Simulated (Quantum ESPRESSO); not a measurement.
**O K ELNES/XANES of Sr2YTaO6 (I4/m) from DFT**

What does one-electron theory with a core hole give for the O K edge of Sr2YTaO6 (I4/m)?

Main program and level: Quantum ESPRESSO 7.5; X-ray absorption near-edge structure, plane-wave PAW PBEsol, one-electron final states by a Lanczos continued fraction, without spin-orbit coupling.

Most raw output is cut from this account.

## Step 1: Starting point

The structure is tetragonal, space group I4/m (No. 87). Conventional cell: a = 5.789 Å, b = 5.789 Å, c = 8.397 Å, α = 90.00°, β = 90.00°, γ = 90.00°. Ta has 6 O at 1.99 Å nearest. Nearest to Y lie 6 O at 2.21 to 2.23 Å. Sr has 12 O at 2.61 to 3.30 Å nearest. Nearest to O lie 1 Ta at 1.99 Å and 1 Y at 2.23 Å and 4 Sr at 2.61 to 3.30 Å. Nearest to O lie 1 Ta at 1.99 Å and 1 Y at 2.21 Å and 4 Sr at 2.90 Å. Farther neighbours and most contacts between anions are not listed.

## Step 2: The field without a hole

The ground state comes first: it tells whether the system has a gap, which decides how the excited electron is treated.

The PAW data sets are made with ld1.x, with reconstruction data.

Contents of scf.in:

```
&control
   calculation='scf', prefix='x', pseudo_dir='../pp', outdir='tmp', tprnfor=.true.
/
&system
   ibrav=0, nat=10, ntyp=6, nbnd=49
   ecutwfc=50, ecutrho=360
   occupations='smearing', smearing='mv', degauss=0.015
/
&electrons
   conv_thr=1.0e-07, electron_maxstep=120
   mixing_beta=0.5
/
ATOMIC_SPECIES
Ta 1.0 Ta.pbesol-spn-kjpaw.UPF
Y 1.0 Y.pbesol-spn-kjpaw.UPF
Sr 1.0 Sr.pbesol-spn-kjpaw.UPF
O3 1.0 O.pbesol-n-kjpaw.UPF
O 1.0 O.pbesol-n-kjpaw.UPF
O4 1.0 O.pbesol-n-kjpaw.UPF
CELL_PARAMETERS angstrom
  -2.89469518 2.89469518 4.19860571
  2.89469518 -2.89469518 4.19860571
  2.89469518 2.89469518 -4.19860571
ATOMIC_POSITIONS crystal
Ta   0.50000000 0.50000000 0.00000000
Y    0.00000000 0.00000000 0.00000000
Sr   0.25000000 0.75000000 0.50000000
Sr   0.75000000 0.25000000 0.50000000
O3   0.67340314 0.79619642 0.46959956
O    0.32659686 0.20380358 0.53040044
O    0.79619642 0.32659686 0.12279328
O    0.20380358 0.67340314 0.87720672
O4   0.26322924 0.26322924 0.00000000
O    0.73677076 0.73677076 0.00000000
K_POINTS automatic
7 7 7 0 0 0
```

Launch:

```
> OMP_NUM_THREADS=1 mpirun --oversubscribe --bind-to none -np 4 pw.x -nk 4 -in scf.in > scf.out
```

It took 4.1 min on 4 MPI ranks of Intel Xeon 6975P-C (Granite Rapids), shared host; peak memory 0.41 GiB; 16 min of CPU time.

Absorbing atoms carry a label of their own (element plus a letter or digit), as the spectrum program needs them as separate species.

The mesh shows a gap of 3.89 eV, so the hole is first treated in a charged cell, without the excited electron.

## Step 3: Spectrum without a core hole, O atom 5

This cheap baseline ignores the attraction of the hole: it shows the absorber's empty states as they are in the ground state.

The absorber has 1 Ta at 1.99 Å and 1 Y at 2.23 Å (bent, 152°, site symmetry m).

Contents of xspectra.in:

```
&input_xspectra
   calculation='xanes_dipole', edge='K'
   prefix='x', outdir='tmp', xiabs=4, xe0=10.7518
   xonly_plot=.false., x_save_file='xanes.sav'
   xniter=3000, xcheck_conv=20, xerror=0.005
   xcoordcrys=.false., xepsilon(1)=1, xepsilon(2)=0, xepsilon(3)=0
/
&plot
   xnepoint=413, xemin=-10, xemax=45, terminator=.true., cut_occ_states=.true.
   xgamma=0.4
/
&pseudos
   filecore='../O.wfc'
/
&cut_occ
   cut_desmooth=0.1, cut_stepl=0.05, cut_stepu=0.05, cut_ierror=1e-5
/
6 6 6 0 0 0
```

Launch:

```
> OMP_NUM_THREADS=1 mpirun --oversubscribe --bind-to none -np 4 xspectra.x -nk 4 -in xspectra.in > xspectra.out
```

Elapsed: 4.9 min, on 4 MPI ranks; peak memory 0.2 GiB; 20 min of CPU time.

The O K spectrum, O atom 5, no core hole (energy from the lowest empty level; intensity scaled to a mean of 1 over the first 20 eV; the points at xe0, where the cut of filled states can leave a spike, are interpolated; polarised curves are means over the symmetry-equivalent atoms):

```tsv
E (eV)	isotropic	ε ⊥ c	ε ∥ c
-2.0	0.06	0.05	0.08
-1.5	0.07	0.06	0.10
-1.0	0.10	0.08	0.13
-0.5	0.15	0.11	0.21
0.0	0.27	0.19	0.43
0.5	0.56	0.40	0.88
1.0	1.03	0.82	1.47
1.5	1.07	0.98	1.25
2.0	0.92	0.81	1.14
2.5	1.30	1.02	1.86
3.0	1.35	0.91	2.23
3.5	1.28	0.85	2.15
4.0	1.18	0.94	1.65
4.5	1.18	1.13	1.28
5.0	1.38	1.34	1.44
5.5	1.49	1.40	1.67
6.0	1.47	1.51	1.40
6.5	1.47	1.58	1.24
7.0	1.29	1.36	1.14
7.5	1.14	1.27	0.89
8.0	1.24	1.45	0.83
8.5	1.37	1.63	0.86
9.0	1.33	1.54	0.91
9.5	1.05	1.13	0.88
10.0	1.13	1.24	0.93
10.5	1.45	1.66	1.05
11.0	1.72	2.03	1.09
11.5	1.46	1.77	0.85
12.0	1.14	1.38	0.67
12.5	0.96	1.17	0.55
13.0	0.85	1.02	0.52
13.5	0.78	0.88	0.57
14.0	0.75	0.78	0.69
14.5	0.70	0.64	0.84
15.0	0.70	0.54	1.01
15.5	0.66	0.46	1.04
16.0	0.61	0.44	0.94
16.5	0.61	0.50	0.82
17.0	0.62	0.57	0.72
17.5	0.55	0.51	0.62
18.0	0.48	0.42	0.59
18.5	0.47	0.42	0.59
19.0	0.44	0.39	0.55
19.5	0.46	0.42	0.53
20.0	0.47	0.42	0.58
20.5	0.49	0.42	0.64
21.0	0.50	0.45	0.59
21.5	0.56	0.55	0.58
22.0	0.61	0.62	0.59
22.5	0.62	0.63	0.61
23.0	0.65	0.66	0.63
23.5	0.65	0.62	0.70
24.0	0.75	0.68	0.90
24.5	0.79	0.72	0.95
25.0	0.81	0.77	0.91
25.5	0.87	0.84	0.94
26.0	0.96	0.91	1.06
26.5	1.04	0.94	1.22
27.0	0.99	0.96	1.04
27.5	0.92	0.97	0.81
28.0	0.77	0.80	0.71
28.5	0.64	0.64	0.64
29.0	0.60	0.58	0.63
29.5	0.56	0.52	0.62
30.0	0.53	0.49	0.61
30.5	0.55	0.52	0.62
31.0	0.59	0.57	0.63
31.5	0.60	0.59	0.60
32.0	0.63	0.66	0.57
```

Main maxima below 24 eV (height): 1.3 eV (1.18), 2.7 eV (1.39), 5.7 eV (1.50), 8.7 eV (1.44) and 11.0 eV (1.72). A K edge sees empty p states; the first features are O p mixed into the empty d states of the Ta and Y neighbours, and the broad ones above probably into the cations' higher empty bands.

## Step 4: Another broadening

The final state's lifetime shortens with energy, so measured features broaden above the edge; the saved Lanczos coefficients are redrawn with a width that grows.

Contents of xspectra_plot.in:

```
&input_xspectra
   calculation='xanes_dipole', edge='K'
   prefix='x', outdir='tmp', xiabs=4, xe0=10.7518
   xonly_plot=.true., x_save_file='xanes.sav'
   xniter=3000, xcheck_conv=20, xerror=0.005
   xcoordcrys=.false., xepsilon(1)=1, xepsilon(2)=0, xepsilon(3)=0
/
&plot
   xnepoint=413, xemin=-10, xemax=45, terminator=.true., cut_occ_states=.true.
   gamma_mode='variable', gamma_energy(1)=4, gamma_energy(2)=25, gamma_value(1)=0.3, gamma_value(2)=2.5
/
&pseudos
   filecore='../O.wfc'
/
&cut_occ
   cut_desmooth=0.1, cut_stepl=0.05, cut_stepu=0.05, cut_ierror=1e-5
/
6 6 6 0 0 0
```

Launch:

```
> OMP_NUM_THREADS=1 xspectra.x -in xspectra_plot.in > xspectra_plot.out
```

The job ended after 8.7 s (1 MPI rank; peak memory 0.05 GiB).

With a Lorentzian half width 0.3 eV up to 4 eV, rising linearly to 2.5 eV at 25 eV (counted from xe0, 1.9 eV below the zero used here), the maxima are 1.3 eV (1.33), 2.7 eV (1.44), 5.7 eV (1.42), 8.5 eV (1.25) and 10.7 eV (1.27).

## Step 5: Spectrum without a core hole, O atom 9

Without a hole the spectrum is the empty density of states of the right symmetry on the absorber, weighted by matrix elements. It needs only the small cell and serves as the baseline.

The absorber has 1 Ta at 1.99 Å and 1 Y at 2.21 Å (linear, site symmetry 4).

xspectra.in, as its differences from that of step 3:

```diff
@@ -2,3 +2,3 @@
    calculation='xanes_dipole', edge='K'
-   prefix='x', outdir='tmp', xiabs=4, xe0=10.7518
+   prefix='x', outdir='tmp', xiabs=6, xe0=10.7518
    xonly_plot=.false., x_save_file='xanes.sav'
```

Launch:

```
> OMP_NUM_THREADS=1 mpirun --oversubscribe --bind-to none -np 4 xspectra.x -nk 4 -in xspectra.in > xspectra.out
```

Wall time 3 min (4 MPI ranks); peak memory 0.2 GiB; 12 min of CPU time.

The O K spectrum, O atom 9, no core hole (energy from the lowest empty level; intensity scaled to a mean of 1 over the first 20 eV; the points at xe0, where the cut of filled states can leave a spike, are interpolated; polarised curves are means over the symmetry-equivalent atoms):

```tsv
E (eV)	isotropic	ε ⊥ c	ε ∥ c
-2.0	0.06	0.08	0.03
-1.4	0.08	0.10	0.03
-0.8	0.12	0.16	0.04
-0.2	0.22	0.31	0.05
0.4	0.51	0.73	0.07
1.0	0.92	1.32	0.10
1.6	0.77	1.09	0.13
2.2	1.07	1.49	0.23
2.8	1.97	2.79	0.32
3.4	1.88	2.60	0.44
4.0	1.49	2.02	0.43
4.6	1.26	1.65	0.49
5.2	1.44	1.73	0.84
5.8	1.23	1.18	1.35
6.4	1.14	0.91	1.61
7.0	1.01	0.76	1.50
7.6	0.98	0.67	1.59
8.2	1.23	0.73	2.23
8.8	1.65	0.77	3.41
9.4	1.18	0.67	2.20
10.0	0.97	0.69	1.53
10.6	1.24	0.81	2.09
11.2	1.44	0.84	2.63
11.8	1.07	0.65	1.90
12.4	0.88	0.54	1.55
13.0	0.75	0.55	1.14
13.6	0.67	0.61	0.78
14.2	0.69	0.75	0.57
14.8	0.83	0.99	0.50
15.4	0.72	0.88	0.38
16.0	0.58	0.70	0.32
16.6	0.62	0.77	0.32
17.2	0.67	0.86	0.30
17.8	0.62	0.79	0.28
18.4	0.58	0.72	0.29
19.0	0.57	0.72	0.27
19.6	0.61	0.78	0.27
20.2	0.56	0.71	0.27
20.8	0.49	0.61	0.25
21.4	0.52	0.66	0.24
22.0	0.50	0.63	0.25
22.6	0.43	0.53	0.25
23.2	0.44	0.49	0.32
23.8	0.53	0.57	0.46
24.4	0.63	0.65	0.59
25.0	0.76	0.76	0.76
25.6	0.83	0.85	0.79
26.2	0.90	0.89	0.93
26.8	0.96	0.89	1.09
27.4	0.84	0.78	0.96
28.0	0.84	0.77	0.99
28.6	0.72	0.67	0.82
29.2	0.62	0.61	0.64
29.8	0.56	0.58	0.51
30.4	0.55	0.58	0.51
31.0	0.57	0.56	0.59
31.6	0.63	0.58	0.72
```

Main maxima below 24 eV (height): 1.1 eV (0.94), 2.9 eV (2.01), 5.1 eV (1.44), 8.7 eV (1.65), 11.0 eV (1.48) and 14.9 eV (0.84). 

## Step 6: Another broadening

xspectra_plot.in, as its differences from that of step 4:

```diff
@@ -2,3 +2,3 @@
    calculation='xanes_dipole', edge='K'
-   prefix='x', outdir='tmp', xiabs=4, xe0=10.7518
+   prefix='x', outdir='tmp', xiabs=6, xe0=10.7518
    xonly_plot=.true., x_save_file='xanes.sav'
```

Launch:

```
> OMP_NUM_THREADS=1 xspectra.x -in xspectra_plot.in > xspectra_plot.out
```

Elapsed: 5.6 s, on 1 MPI rank; peak memory 0.05 GiB.

With a Lorentzian half width 0.3 eV up to 4 eV, rising linearly to 2.5 eV at 25 eV (counted from xe0, 1.9 eV below the zero used here), the maxima are 1.1 eV (1.04), 2.9 eV (2.07), 5.0 eV (1.37) and 8.7 eV (1.27).

## Step 7: Cell without a hole, the energy reference

The photon energy needs a difference of total energies, so the cell and mesh of the coming hole run are first run without a hole.

Contents of scf.in:

```
&control
   calculation='scf', prefix='x', pseudo_dir='../pp', outdir='tmp', tprnfor=.true.
/
&system
   ibrav=0, nat=10, ntyp=4, nbnd=44
   ecutwfc=50, ecutrho=360
   occupations='fixed'
/
&electrons
   conv_thr=1.0e-07, electron_maxstep=120
   mixing_beta=0.5
/
ATOMIC_SPECIES
Ta 1.0 Ta.pbesol-spn-kjpaw.UPF
Y 1.0 Y.pbesol-spn-kjpaw.UPF
Sr 1.0 Sr.pbesol-spn-kjpaw.UPF
O 1.0 O.pbesol-n-kjpaw.UPF
CELL_PARAMETERS angstrom
  -5.78939035 0.00000000 0.00000000
  0.00000000 5.78939035 0.00000000
  2.89469518 -2.89469518 -4.19860571
ATOMIC_POSITIONS crystal
Ta   0.50000000 0.50000000 0.00000000
Y    0.00000000 0.00000000 0.00000000
Sr   0.25000000 0.75000000 0.50000000
Sr   0.75000000 0.25000000 0.50000000
O    0.20380358 0.67340314 0.00000000
O    0.79619642 0.32659686 0.00000000
O    0.67340314 0.79619642 0.00000000
O    0.32659686 0.20380358 0.00000000
O    0.73677076 0.73677076 0.47354152
O    0.26322924 0.26322924 0.52645848
K_POINTS automatic
4 4 4 0 0 0
```

Launch:

```
> OMP_NUM_THREADS=1 mpirun --oversubscribe --bind-to none -np 4 pw.x -nk 4 -in scf.in > scf.out
```

The job ended after 38 s (4 MPI ranks; peak memory 0.24 GiB).

Reference energy: -701776.481 eV with the cores included.

## Step 8: The atom with a core hole

The final state has one core electron fewer, so a PAW data set is made for an atom with that hole.

Contents of O.pbesol-n-kjpaw-1sch.ld1.in:

```
&input
   title='O', zed=8., rel=1, iswitch=3, dft='PBESOL',
   config='1s1 2s2 2p5'
/
&inputp
   file_pseudopw='O.pbesol-n-kjpaw-1sch.UPF', author='',
   lpaw=.true.,
   pseudotype=3,
   lloc=-1,
   rcloc=1.1,
   which_augfun='PSQ',
   rmatch_augfun_nc=.true.,
   nlcc=.true.,
   new_core_ps=.true.,
   rcore=0.7,
   tm=.true.,
   zval=7,
   lgipaw_reconstruction=.true., use_paw_as_gipaw=.true.
/
4
2S  1  0  2.00  0.00  1.00  1.30  0.0
2S  1  0  0.00  1.00  1.00  1.30  0.0
2P  2  1  5.00  0.00  0.90  1.35  0.0
2P  2  1  0.00  0.05  0.90  1.35  0.0
```

Launch:

```
> ld1.x < O.pbesol-n-kjpaw-1sch.ld1.in > O.pbesol-n-kjpaw-1sch.ld1.out
```

Run time: 0.78 s. Hardware: 1 MPI rank; peak memory 0.12 GiB.

Removing the core electron and adding it to the valence shell costs the free atom 532.9 eV.

## Step 9: Cell with FCH, O atom 5

The holes are 5.8 Å apart. The excited electron is left out and a uniform background balances the charge.

scf.in, as its differences from that of step 7:

```diff
@@ -4,5 +4,6 @@
 &system
-   ibrav=0, nat=10, ntyp=4, nbnd=44
+   ibrav=0, nat=10, ntyp=5, nbnd=44
    ecutwfc=50, ecutrho=360
    occupations='fixed'
+   tot_charge=1
 /
@@ -16,2 +17,3 @@
 Sr 1.0 Sr.pbesol-spn-kjpaw.UPF
+O0 1.0 O.pbesol-n-kjpaw-1sch.UPF
 O 1.0 O.pbesol-n-kjpaw.UPF
@@ -26,3 +28,3 @@
 Sr   0.75000000 0.25000000 0.50000000
-O    0.20380358 0.67340314 0.00000000
+O0   0.20380358 0.67340314 0.00000000
 O    0.79619642 0.32659686 0.00000000
```

Launch:

```
> OMP_NUM_THREADS=1 mpirun --oversubscribe --bind-to none -np 4 pw.x -nk 4 -in scf.in > scf.out
```

Wall time 41 s (4 MPI ranks); peak memory 0.26 GiB; 2.7 min of CPU time.

Energy with the hole: -701252.111 eV, cores included.

## Step 10: Spectrum with FCH, O atom 5

The Lanczos recursion gives the spectrum without computing empty bands; each polarisation needs a run of its own on the full k mesh. xe0 is set between filled and empty states, and states below it are cut. The file of filecore holds the core orbital, taken from the hole-free data set.

xspectra.in, as its differences from that of step 5:

```diff
@@ -2,3 +2,3 @@
    calculation='xanes_dipole', edge='K'
-   prefix='x', outdir='tmp', xiabs=6, xe0=10.7518
+   prefix='x', outdir='tmp', xiabs=4, xe0=10.817
    xonly_plot=.false., x_save_file='xanes.sav'
@@ -17,2 +17,2 @@
 /
-6 6 6 0 0 0
+5 5 5 0 0 0
```

xspectra_1.in, as its differences from xspectra.in of step 10:

```diff
@@ -5,3 +5,3 @@
    xniter=3000, xcheck_conv=20, xerror=0.005
-   xcoordcrys=.false., xepsilon(1)=1, xepsilon(2)=0, xepsilon(3)=0
+   xcoordcrys=.false., xepsilon(1)=0, xepsilon(2)=1, xepsilon(3)=0
 /
```

xspectra_2.in, as its differences from xspectra_1.in of step 10:

```diff
@@ -5,3 +5,3 @@
    xniter=3000, xcheck_conv=20, xerror=0.005
-   xcoordcrys=.false., xepsilon(1)=0, xepsilon(2)=1, xepsilon(3)=0
+   xcoordcrys=.false., xepsilon(1)=0, xepsilon(2)=0, xepsilon(3)=1
 /
```

Launch:

```
> OMP_NUM_THREADS=1 mpirun --oversubscribe --bind-to none -np 4 xspectra.x -nk 4 -in xspectra.in > xspectra.out
```

Run time: 2.6 min. Hardware: 4 MPI ranks; peak memory 0.21 GiB; 10 min of CPU time.

The O K spectrum, O atom 5, full core hole (charged cell) (energy from the lowest empty level; intensity scaled to a mean of 1 over the first 20 eV; the points at xe0, where the cut of filled states can leave a spike, are interpolated; polarised curves are means over the symmetry-equivalent atoms):

```tsv
E (eV)	isotropic	ε ⊥ c	ε ∥ c
-2.00	0.07	0.06	0.09
-1.25	0.10	0.08	0.14
-0.50	0.20	0.15	0.29
0.25	0.61	0.42	0.99
1.00	1.42	1.17	1.92
1.75	0.87	0.71	1.18
2.50	1.34	1.04	1.93
3.25	1.22	0.91	1.84
4.00	1.20	1.25	1.11
4.75	1.44	1.63	1.06
5.50	1.89	2.14	1.37
6.25	1.50	1.76	0.97
7.00	1.44	1.68	0.94
7.75	1.48	1.84	0.78
8.50	1.25	1.40	0.93
9.25	1.05	1.10	0.93
10.00	1.16	1.31	0.87
10.75	1.29	1.48	0.92
11.50	1.06	1.20	0.79
12.25	0.77	0.88	0.54
13.00	0.67	0.74	0.54
13.75	0.62	0.63	0.61
14.50	0.64	0.52	0.88
15.25	0.64	0.42	1.08
16.00	0.63	0.42	1.03
16.75	0.65	0.55	0.85
17.50	0.57	0.53	0.63
18.25	0.48	0.43	0.59
19.00	0.51	0.45	0.63
19.75	0.54	0.50	0.62
20.50	0.61	0.55	0.73
21.25	0.68	0.65	0.76
22.00	0.84	0.86	0.81
22.75	0.82	0.82	0.81
23.50	0.86	0.80	0.97
24.25	0.98	0.90	1.14
25.00	1.00	0.96	1.09
25.75	1.12	1.12	1.12
26.50	1.13	1.09	1.20
27.25	0.89	0.93	0.79
28.00	0.71	0.75	0.62
28.75	0.63	0.62	0.65
29.50	0.60	0.58	0.64
30.25	0.65	0.65	0.66
31.00	0.71	0.74	0.65
31.75	0.82	0.91	0.65
```

Main maxima below 24 eV (height): 0.9 eV (1.43), 2.6 eV (1.35), 5.7 eV (1.92), 7.0 eV (1.44), 7.8 eV (1.50) and 10.6 eV (1.31). 

The hole costs E(hole) − E(ground) = 524.37 eV, and the lowest empty level of the hole cell lies at 12.60 eV, which puts the zero at 536.97 eV. One term is added: -8.91 eV, since the hole is spin-paired here and a spin-polarised one costs that much less in the free atom (computed apart). The photon energy is then 528.06 eV. The functional and the charged cell's background leave an error in such absolute values: in the free atom PBEsol prices this hole 2.1 eV below PBE (computed apart), and PBE is itself good to a few eV.

## Step 11: Another broadening

xspectra_plot.in, as its differences from that of step 6:

```diff
@@ -2,3 +2,3 @@
    calculation='xanes_dipole', edge='K'
-   prefix='x', outdir='tmp', xiabs=6, xe0=10.7518
+   prefix='x', outdir='tmp', xiabs=4, xe0=10.817
    xonly_plot=.true., x_save_file='xanes.sav'
@@ -17,2 +17,2 @@
 /
-6 6 6 0 0 0
+5 5 5 0 0 0
```

Launch:

```
> OMP_NUM_THREADS=1 xspectra.x -in xspectra_plot.in > xspectra_plot.out
```

Wall time 5.6 s (1 MPI rank); peak memory 0.05 GiB.

With a Lorentzian half width 0.3 eV up to 4 eV, rising linearly to 2.5 eV at 25 eV (counted from xe0, 1.8 eV below the zero used here), the maxima are 0.9 eV (1.67), 2.5 eV (1.39) and 5.6 eV (1.69).

## Step 12: Spectrum with FCH, other settings, O atom 5

A test of how far the spectrum depends on this setting.

Changed against the first core-hole run: Lanczos tolerance from 0.005 to 0.1.

xspectra.in, as its differences from that of step 10:

```diff
@@ -4,3 +4,3 @@
    xonly_plot=.false., x_save_file='xanes.sav'
-   xniter=3000, xcheck_conv=20, xerror=0.005
+   xniter=3000, xcheck_conv=20, xerror=0.1
    xcoordcrys=.false., xepsilon(1)=1, xepsilon(2)=0, xepsilon(3)=0
@@ -17,2 +17,2 @@
 /
-5 5 5 0 0 0
+4 4 4 0 0 0
```

Launch:

```
> OMP_NUM_THREADS=1 mpirun --oversubscribe --bind-to none -np 4 xspectra.x -nk 4 -in xspectra.in > xspectra.out
```

The job ended after 31 s (4 MPI ranks; peak memory 0.21 GiB).

These settings depart from the first run's and aren't meant as converged.

This run also has another mesh (4×4×4 against 5×5×5), so the 15 % r.m.s. difference can't be laid on the changed setting alone. The highest intensity below 16 eV goes from 5.7 eV (1.92) to 5.6 eV (1.61).

```tsv
E (eV)	first run	this run
-2.0	0.07	0.09
-0.5	0.20	0.25
1.0	1.42	0.98
2.5	1.34	1.21
4.0	1.20	1.39
5.5	1.89	1.61
7.0	1.44	1.36
8.5	1.25	1.45
10.0	1.16	1.18
11.5	1.06	0.90
13.0	0.67	0.74
14.5	0.64	0.66
16.0	0.63	0.64
17.5	0.57	0.57
19.0	0.51	0.50
20.5	0.61	0.58
22.0	0.84	0.80
23.5	0.86	0.99
25.0	1.00	1.03
26.5	1.13	0.98
28.0	0.71	0.77
29.5	0.60	0.67
31.0	0.71	0.71
```

## Step 13: Cell with FCH, O atom 9

scf.in, as its differences from that of step 9:

```diff
@@ -17,4 +17,4 @@
 Sr 1.0 Sr.pbesol-spn-kjpaw.UPF
+O 1.0 O.pbesol-n-kjpaw.UPF
 O0 1.0 O.pbesol-n-kjpaw-1sch.UPF
-O 1.0 O.pbesol-n-kjpaw.UPF
 CELL_PARAMETERS angstrom
@@ -28,3 +28,3 @@
 Sr   0.75000000 0.25000000 0.50000000
-O0   0.20380358 0.67340314 0.00000000
+O    0.20380358 0.67340314 0.00000000
 O    0.79619642 0.32659686 0.00000000
@@ -32,3 +32,3 @@
 O    0.32659686 0.20380358 0.00000000
-O    0.73677076 0.73677076 0.47354152
+O0   0.73677076 0.73677076 0.47354152
 O    0.26322924 0.26322924 0.52645848
```

Launch:

```
> OMP_NUM_THREADS=1 mpirun --oversubscribe --bind-to none -np 4 pw.x -nk 4 -in scf.in > scf.out
```

Wall time 35 s (4 MPI ranks); peak memory 0.25 GiB.

Energy with the hole: -701251.910 eV, cores included.

(Continued in part 2 of 2.)

[Logs are printed without paths, hosts, clocks, repeated set-up lines and the standing remarks that a program may print on its own settings, such as how far it seeks lower states.]

[Hosts, paths, dates, database ids (printed as entryN), source tags and the programs' standing remarks are cut or masked in the printed files.]

[Lists of maxima count a maximum above −3 eV only where it reaches 4 % of the highest in the window and stands out from its surroundings by 2 % of it (1.5 % where it reaches 55 %); shoulders and weaker maxima are passed over, and of the rest the first, up to two pre-edge ones and the few strongest are named.]
